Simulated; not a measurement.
**The self-interstitial K_i (4-fold void) in K4BeP2 (R-3m) at charge +1**

Aim: the structure, spin and electronic states of K_i (4-fold void) in K4BeP2 (R-3m) with charge +1. The model is a cell of 56 host atoms with 1 K put in.

Main program and level: unnamed code; plane-wave PAW DFT, PBEsol; relaxation and single points of a defect supercell at fixed charge in a uniform background.

## 1. The structure

The cell holds 57 atoms: 33 K, 8 Be and 16 P. Its edges and angles: a = 17.836 Å, b = 17.836 Å, c = 17.836 Å, α = 36.0°, β = 36.0°, γ = 36.0°. It derives from K4BeP2 (space group R-3m). Nearest the centre at fractional (0.220, 0.280, 0.250): K57 at 0.00 Å, K31 at 3.08 Å, K18 at 3.08 Å, K2 at 3.09 Å, K1 at 3.09 Å, K10 at 3.37 Å, K11 at 3.37 Å, P34 at 3.62 Å. The cell carries charge +1.

As a file:

```xyz
57
Lattice="5.5087 3.1805 16.6627 -5.5087 3.1805 16.6627 0.0000 -6.3609 16.6627" Properties=species:S:1:pos:R:3 pbc="T T T"
K     0.0000    0.0000   15.5678
K     0.0000    0.0000    9.4262
K     0.0000    0.0000   19.7791
K     0.0000    0.0000    5.2149
Be    0.0000    0.0000    0.0000
P     0.0000    0.0000   23.0056
P     0.0000    0.0000    1.9884
K     0.0000   -3.1805   23.8991
K     0.0000   -3.1805   17.7575
K     0.0000   -3.1805   28.1104
K     0.0000   -3.1805   13.5462
Be    0.0000   -3.1805    8.3313
P     0.0000   -3.1805   31.3369
P     0.0000   -3.1805   10.3197
K    -2.7544    1.5902   23.8991
K    -2.7544    1.5902   17.7575
K    -2.7544    1.5902   28.1104
K    -2.7544    1.5902   13.5462
Be   -2.7544    1.5902    8.3313
P    -2.7544    1.5902   31.3369
P    -2.7544    1.5902   10.3197
K    -2.7544   -1.5902   32.2304
K    -2.7544   -1.5902   26.0889
K    -2.7544   -1.5902   36.4417
K    -2.7544   -1.5902   21.8775
Be   -2.7544   -1.5902   16.6627
P    -2.7544   -1.5902   39.6683
P    -2.7544   -1.5902   18.6510
K     2.7544    1.5902   23.8991
K     2.7544    1.5902   17.7575
K     2.7544    1.5902   28.1104
K     2.7544    1.5902   13.5462
Be    2.7544    1.5902    8.3313
P     2.7544    1.5902   31.3369
P     2.7544    1.5902   10.3197
K     2.7544   -1.5902   32.2304
K     2.7544   -1.5902   26.0889
K     2.7544   -1.5902   36.4417
K     2.7544   -1.5902   21.8775
Be    2.7544   -1.5902   16.6627
P     2.7544   -1.5902   39.6683
P     2.7544   -1.5902   18.6510
K     0.0000    3.1805   32.2304
K     0.0000    3.1805   26.0889
K     0.0000    3.1805   36.4417
K     0.0000    3.1805   21.8775
Be    0.0000    3.1805   16.6627
P     0.0000    3.1805   39.6683
P     0.0000    3.1805   18.6510
K     0.0000    0.0000   40.5617
K     0.0000    0.0000   34.4202
K     0.0000    0.0000   44.7731
K     0.0000    0.0000   30.2089
Be    0.0000    0.0000   24.9940
P     0.0000    0.0000   47.9996
P     0.0000    0.0000   26.9823
K    -0.3346    0.0000   12.4970
```

Screening for the image-charge correction: ε∞ = (4.12, 4.12, 5.00), ε0 = (7.22, 7.22, 11.03), computed on the host (DFPT, PBEsol).

The cell's shortest repeat is 11.0 Å.

## 2. Geometry, PBEsol

The atoms start from small random displacements, which break the site symmetry. Forces are taken at the zone centre alone. The cell holds 1 electron fewer than the neutral one, with a uniform background that keeps it neutral on the whole.

File qp1.relax/input.yaml:

```yaml
crystal:
  lattice:
    - [2.75436286, 1.59023216, 8.3313251]
    - [-2.75436286, 1.59023216, 8.3313251]
    - [0.0, -3.18046426, 8.33132511]
  atoms:
    - { symbol: K, position: [0.62286091, 0.62286091, 0.62286091] }
    - { symbol: K, position: [0.37713909, 0.37713909, 0.37713909] }
    - { symbol: K, position: [0.79135407, 0.79135407, 0.79135407] }
    - { symbol: K, position: [0.20864593, 0.20864593, 0.20864593] }
    - { symbol: Be, position: [0.0, 0.0, 0.0] }
    - { symbol: P, position: [0.92044641, 0.92044641, 0.92044641] }
    - { symbol: P, position: [0.07955359, 0.07955359, 0.07955359] }
  supercell: [2, 2, 2]
  defects:
    - { interstitial: { symbol: K, position: [0.219634, 0.280366, 0.25] } }
total_charge: 1
basis:
  ecutwfc: 420
  xc_grid: 2
hamiltonian:
  xc: pbesol
kpoints:
  mp_grid: { grid: [1, 1, 1] }
scf:
  occupations: { method: fixed }
  max_iter: 60
output:
  forces: true
  charged_corrections: { epsilon: [4.12, 4.12, 5.0], static_epsilon: [7.22, 7.22, 11.03] }
relax:
  f_tol: 0.02
  max_steps: 80
  random_displacement: { seed: 6534 }
checkpoint:
  write: "../qp1.relax.run"
  compress: false
  write_wavefunctions: true
  write_every: 100000
```

Started as:

```
> dft run input.yaml --threads 4 --pin off --max-ram 6594MiB --backend cpu --events-out ev --progress --plain --runs-dir out
```

Numbers of over 12 decimals in the logs are rounded to 6 here.

What it wrote:

```text
[... repeated set-up lines and file paths are left out, and long positions are rounded to six places ...]
basis.fft_grid_basis auto: the FFT boxes are laid along the combinations [[1, 0, -1], [0, 1, -1], [0, 0, 1]] of the cell's own vectors, 11.017, 11.017 and 17.836 Å long. The dense box has 75×75×120 points. [...]
Engine: dft, aarch64-unknown-linux-gnu
Pseudopotentials: kind: paw
Pseudopotential: K, paw, valence charge 9, recommended cutoff 420 eV (normal), K.paw
Pseudopotential: Be, paw, valence charge 2, recommended cutoff 420 eV (normal), Be.paw
Pseudopotential: P, paw, valence charge 5, recommended cutoff 420 eV (normal), P.paw
Functional definition: PBEsol
  exchange = pbesol_x
  correlation = pbesol_c
Crystal: 57 atoms, lattice volume = 1751.608 Å³
Basis set: ecut = 420 eV, 34279 PW (Γ), FFT grids on a1−a3, a2−a3, a3, exchange–correlation on 150×150×240 points (8 copies of the dense FFT grid, shifted against one another)
Bands: 253, of which v1, the nominal top of the filled ones, is band 196 counted from 1 (195 counted from 0)
Symmetry: 1 space group operations
k-points: 1
Non-local potential: K, projectors of the file, l = 0: 3, l = 1: 2, l = 2: 2
Non-local potential: Be, projectors of the file, l = 0: 2, l = 1: 2, l = 2: 1
Non-local potential: P, projectors of the file, l = 0: 2, l = 1: 2, l = 2: 2
PAW form: soft (Blöchl's): semilocal exchange-correlation on the pseudo side does not see the compensation charge
PAW frozen core: K, regenerated for the run's functional, and the local potential with it (the file was generated under x = pbe(κ = 0.804, μ = 0.219515), c = pbe(β = 0.066725))
PAW frozen core: Be, regenerated for the run's functional, and the local potential with it (the file was generated under x = pbe(κ = 0.804, μ = 0.219515), c = pbe(β = 0.066725))
PAW frozen core: P, regenerated for the run's functional, and the local potential with it (the file was generated under x = pbe(κ = 0.804, μ = 0.219515), c = pbe(β = 0.066725))
PAW one-centre angular grid: K, 110 points (default); XC on 64 Gauss nodes
PAW one-centre angular grid: Be, 110 points (default); XC on 64 Gauss nodes
PAW one-centre angular grid: P, 110 points (default); XC on 64 Gauss nodes
Initial density: superposition of atomic densities (neutral atoms scaled as one to the charged cell's electrons: chi_scale 0, normalization atom), corrected by the library's trained network
Initial wavefunctions: pseudopotential atomic-orbital guess
Functional: x = pbesol(κ = 0.804, μ = 0.123457), c = pbesol(β = 0.046)
SCF iter   1: F=—  HF=-62614.633513 eV  |F-HF|=—  |Δ(HF+E_count)|=         —  Δρ=2.45e-3  dr2=2.57e-1  ethr=1.77e-3  ⟨swp⟩=6.0  Hψ=785  notcnv=0  defer=55
preconditioner: auto → Resta (q_TF=auto, 2.126 Å⁻¹)  ε∞=2.4  [insulator: Δε(μ)=1.020 eV  Ē_g=13.679 eV  n_scr=286 (ndim 8)  ℏωp=16.0 eV  f_vac=0.060  ε∞_Penn≈2.4]
SCF iter   2: F=—  HF=-62614.567848 eV  |F-HF|=—  |Δ(HF+E_count)|=   6.57e-2  Δρ=9.27e-4  dr2=1.87e-2  ethr=6.56e-5  ⟨swp⟩=5.0  Hψ=511  notcnv=0  defer=55
SCF iter   3: F=—  HF=-62614.565479 eV  |F-HF|=—  |Δ(HF+E_count)|=   2.37e-3  Δρ=4.39e-4  dr2=4.75e-3  ethr=4.77e-6  ⟨swp⟩=5.0  Hψ=441  notcnv=0  defer=55
SCF iter   4: F=—  HF=-62614.567083 eV  |F-HF|=—  |Δ(HF+E_count)|=   1.60e-3  Δρ=1.81e-4  dr2=3.19e-3  ethr=1.21e-6  ⟨swp⟩=5.0  Hψ=475  notcnv=0  defer=55
SCF iter   5: F=—  HF=-62614.566915 eV  |F-HF|=—  |Δ(HF+E_count)|=   1.68e-4  Δρ=7.08e-5  dr2=3.52e-4  ethr=8.14e-7  ⟨swp⟩=4.0  Hψ=267  notcnv=0  defer=55
SCF iter   6: F=—  HF=-62614.566927 eV  |F-HF|=—  |Δ(HF+E_count)|=   1.20e-5  Δρ=2.85e-5  dr2=2.86e-5  ethr=8.97e-8  ⟨swp⟩=3.0  Hψ=259  notcnv=0  defer=55
SCF iter   7: F=-62614.566950 eV  HF=-62614.566947 eV  |F-HF|=3.34e-6  |Δ(HF+E_count)|=   2.01e-5  Δρ=9.31e-6  dr2=3.86e-6  ethr=2.55e-9  ⟨swp⟩=6.0  Hψ=766  notcnv=0
SCF 1 converged in 7 iterations: F = -62614.566950 eV  dr2 = 3.86e-6
  greatest PAW one-centre occupation: 0.987 electrons in one spin orbital (limit 2), on the K atom at site 10 (counted from 0), in its partial waves of l = 0
relax step   1: F+E_penalty+E_count = -62614.56695040 eV  Δ(F+E_penalty+E_count) = +0.000e0 eV  max|allowed force component| = 2.328e0 eV/Å  Δτ_max = 0.0000 Å  (7 SCF iters, dr2 threshold 1.00e-5 eV, accepted)
[... the SCF cycles and remarks between the steps are left out from here to the last step ...]
relax step   2: F+E_penalty+E_count = -62615.56483751 eV  Δ(F+E_penalty+E_count) = -9.979e-1 eV  max|allowed force component| = 1.186e0 eV/Å  Δτ_max = 0.1954 Å  (6 SCF iters, dr2 threshold 1.00e-4 eV, accepted)
relax step   3: F+E_penalty+E_count = -62615.87269221 eV  Δ(F+E_penalty+E_count) = -3.079e-1 eV  max|allowed force component| = 2.266e-1 eV/Å  Δτ_max = 0.2000 Å  (6 SCF iters, dr2 threshold 8.79e-5 eV, accepted)
relax step   4: F+E_penalty+E_count = -62615.90013093 eV  Δ(F+E_penalty+E_count) = -2.744e-2 eV  max|allowed force component| = 6.229e-2 eV/Å  Δτ_max = 0.0813 Å  (7 SCF iters, dr2 threshold 3.21e-6 eV, accepted)
SCF iter   1: F=—  HF=-62615.904559 eV  |F-HF|=—  |Δ(HF+E_count)|=         —  Δρ=4.68e-4  dr2=5.47e-3  ethr=1.52e-5  ⟨swp⟩=6.0  Hψ=482  notcnv=0  defer=55
SCF iter   2: F=—  HF=-62615.903505 eV  |F-HF|=—  |Δ(HF+E_count)|=   1.05e-3  Δρ=2.16e-4  dr2=7.73e-4  ethr=1.40e-6  ⟨swp⟩=2.0  Hψ=396  notcnv=0  defer=55
SCF iter   3: F=—  HF=-62615.903401 eV  |F-HF|=—  |Δ(HF+E_count)|=   1.04e-4  Δρ=9.73e-5  dr2=2.77e-4  ethr=1.97e-7  ⟨swp⟩=2.0  Hψ=364  notcnv=0  defer=55
SCF iter   4: F=—  HF=-62615.903376 eV  |F-HF|=—  |Δ(HF+E_count)|=   2.43e-5  Δρ=2.65e-5  dr2=9.90e-5  ethr=7.07e-8  ⟨swp⟩=3.0  Hψ=250  notcnv=0  defer=55
SCF iter   5: F=—  HF=-62615.904480 eV  |F-HF|=—  |Δ(HF+E_count)|=   1.10e-3  Δρ=1.00e-5  dr2=3.94e-6  ethr=2.53e-8  ⟨swp⟩=3.0  Hψ=249  notcnv=0  defer=55
SCF iter   6: F=—  HF=-62615.904480 eV  |F-HF|=—  |Δ(HF+E_count)|=   1.00e-7  Δρ=3.64e-6  dr2=3.33e-7  ethr=1.00e-9  ⟨swp⟩=3.0  Hψ=272  notcnv=0  defer=55
SCF iter   7: F=-62615.904481 eV  HF=-62615.904481 eV  |F-HF|=9.82e-10  |Δ(HF+E_count)|=   1.61e-7  Δρ=1.25e-6  dr2=6.50e-8  ethr=2.55e-11  ⟨swp⟩=5.0  Hψ=734  notcnv=0
SCF 5 converged in 7 iterations: F = -62615.904481 eV  dr2 = 6.50e-8
relax step   5: F+E_penalty+E_count = -62615.90448061 eV  Δ(F+E_penalty+E_count) = -4.350e-3 eV  max|allowed force component| = 1.030e-2 eV/Å  Δτ_max = 0.0221 Å  (7 SCF iters, accepted)
NSCF: frozen V_eff on 1 k-points
the band table was solved once a step of the walk had ended and its energy, with any forces and stress, was formed, with the checks that follow a solve (1295 applications of the Hamiltonian). They found nothing against the state; [...]
SCF converged after 7 iterations
Free energy (F): -62615.904481 eV
Harris-Foulkes:  -62615.904481 eV  (|F-HF|=9.82e-10)
Internal energy: -62615.904481 eV  (E = F + TS)
E sigma→0 (E₀):  -62615.904481 eV
Fermi energy:    3.650039 eV
--- Per-component energies (eV) ---
  E_band       = -3652.546247
  E_kinetic    = 9630.946263
  E_local      = -21579.932290  (includes V_loc(G=0)·N_el)
  E_nonlocal   = 1035.681397
  E_hartree    = 7439.617631
  E_xc         = -5519.604398
  E_vxc        = -6514.991517  (∫ρ·V_xc dr)
  E_paw        = -34463.441413  (= ΣΔE_a)
  E_vpaw       = -1103.482363  (= ΣTr[D̂ρ^β])
  E_aug_tail   = -0.000065  (compensation charges beyond the density's cutoff)
  E_ewald      = -19163.545604
  E_core_change = 4.373998  (= ΣΔE_core)
  E_smearing   = -0.000000  (= −TS)
  E_closure    = -0.000000  (closes the sum)
  E_deformation_potential = 10.358817  (in the stress; not in F)
  Σ components = -62615.904481   (vs F -62615.904481, Δ=0.00e0)
--- Forces (eV/Å), atoms counted from 1 ---
  atom   1  K     -0.00149686     0.00085211    -0.00147138
  atom   2  K      0.00000324     0.00052603     0.00123822
  [... 7 atoms left out ...]
  atom  10  K      0.00044105    -0.00034269    -0.00229675
  atom  11  K      0.00052826    -0.00007424     0.00048544
  [... 6 atoms left out ...]
  atom  18  K     -0.00019760     0.00036811     0.00045873
  [... 2 atoms left out ...]
  atom  21  P      0.00069007    -0.00122226     0.00046053
  [... 9 atoms left out ...]
  atom  31  K      0.00097243     0.00087740    -0.00138272
  atom  32  K      0.00067475     0.00027197     0.00070272
  [... 1 atom left out ...]
  atom  34  P      0.00087041     0.00118546     0.00235996
  [... 22 atoms left out ...]
  atom  57  K      0.00139112    -0.00036223     0.00185389
  max |Σ_I F_I| component: 1.45e-5 eV/Å
--- Charged-cell corrections in eV (Makov–Payne, q = +1.000 e, ε = [7.220, 7.220, 11.030]) ---
  F (periodic)     = -62615.904481  (uncorrected; the corrections below are reported, never added to it)
  E_corr1          = +0.200257  (monopole, q²α_M/2ε̄L, of the cell on which ε is isotropic)
  F Makov-Payne    = -62615.704223  (F + E_corr1; no measured alignment; for a localised charge, not one spread in a band: unchecked)
  no potential alignment in this run, which stands beside a crystal: run the host's input off dft write-host-input, and read the two finished runs by dft place-levels (neither reads a slab, a wire or a sheet, whose cell leaves a vacuum)
--- Band table (eV) ---
  k-point 0: bands = ["-27.3886", "-26.7302", "-26.7284", "-26.6170", [... 245 left out ...] "8.4374", "8.4692", "8.4696", "8.5017"]
--- Relaxed structure (5 steps of the walk, 5 accepted, 0 SCFs on fresh bases) ---
  F+E_penalty+E_count = -62615.90448061 eV   max|allowed force component| = 1.030e-2 eV/Å
  atoms:
    - { symbol: K, position: [0.319959, 0.321337, 0.319765] }
    - { symbol: K, position: [0.179049, 0.180891, 0.179056] }
    [... 7 atoms left out ...]
    - { symbol: K, position: [0.401238, 0.403475, 0.877305] }
    - { symbol: K, position: [0.097710, 0.099491, 0.621530] }
    [... 6 atoms left out ...]
    - { symbol: K, position: [0.097627, 0.623425, 0.097629] }
    [... 2 atoms left out ...]
    - { symbol: P, position: [0.046884, 0.531075, 0.047029] }
    [... 9 atoms left out ...]
    - { symbol: K, position: [0.877083, 0.403316, 0.401497] }
    - { symbol: K, position: [0.621251, 0.099646, 0.097859] }
    [... 1 atom left out ...]
    - { symbol: P, position: [0.969695, 0.453794, 0.451944] }
    [... 22 atoms left out ...]
    - { symbol: K, position: [0.248875, 0.251478, 0.249348] }
```

Wall time 41 s (4 threads of Arm Neoverse V2, shared host); peak memory 1.7 GiB.

Relaxation path:

| step | energy less that of the first step (eV) | largest force component (eV/Å) |
| --- | --- | --- |
| 1 | 0.0000 | 2.3285 |
| 2 | -0.9979 | 1.1858 |
| 3 | -1.3057 | 0.2266 |
| 4 | -1.3332 | 0.0623 |
| 5 | -1.3375 | 0.0103 |

The atoms that moved most (Å, from the sites as typed, ahead of the random displacement, the mean shift of all atoms taken out):

| atom | dx | dy | dz | length |
| --- | --- | --- | --- | --- |
| K2 | -0.006 | -0.001 | -0.450 | 0.450 |
| K1 | -0.004 | -0.001 | 0.441 | 0.441 |
| K57 | 0.324 | -0.002 | -0.010 | 0.324 |
| K31 | -0.141 | -0.079 | -0.090 | 0.185 |
| K18 | -0.138 | 0.075 | 0.091 | 0.182 |
| K11 | -0.006 | -0.153 | 0.091 | 0.178 |
| K10 | -0.009 | 0.152 | -0.088 | 0.176 |
| K17 | 0.124 | -0.079 | -0.089 | 0.172 |

The largest force component ends at 0.0103 eV/Å, within the tolerance of 0.02 eV/Å. The energy fell by 1.34 eV, counted from the randomly displaced start.

Neighbours of K57 at the end:

| atom | distance (Å) |
| --- | --- |
| K2 | 3.511 |
| K31 | 3.518 |
| K10 | 3.520 |
| K17 | 3.522 |
| K1 | 3.522 |
| K18 | 3.522 |
| K11 | 3.525 |
| K32 | 3.526 |

(Continued in part 2 of 2.)

[Logs are printed without paths, hosts, clocks, repeated set-up lines and the standing remarks that a program may print on its own settings, such as how far it seeks lower states.]

[Hosts, paths, dates, database ids (printed as entryN), source tags and the programs' standing remarks are cut or masked in the printed files.]

[A defect's name tells the site on which it was built; relaxed atoms can leave that site.]

[For some hosts the program warned that the k-mesh of the response run may be too coarse for force constants and the static dielectric constant; such warnings are not shown here.]
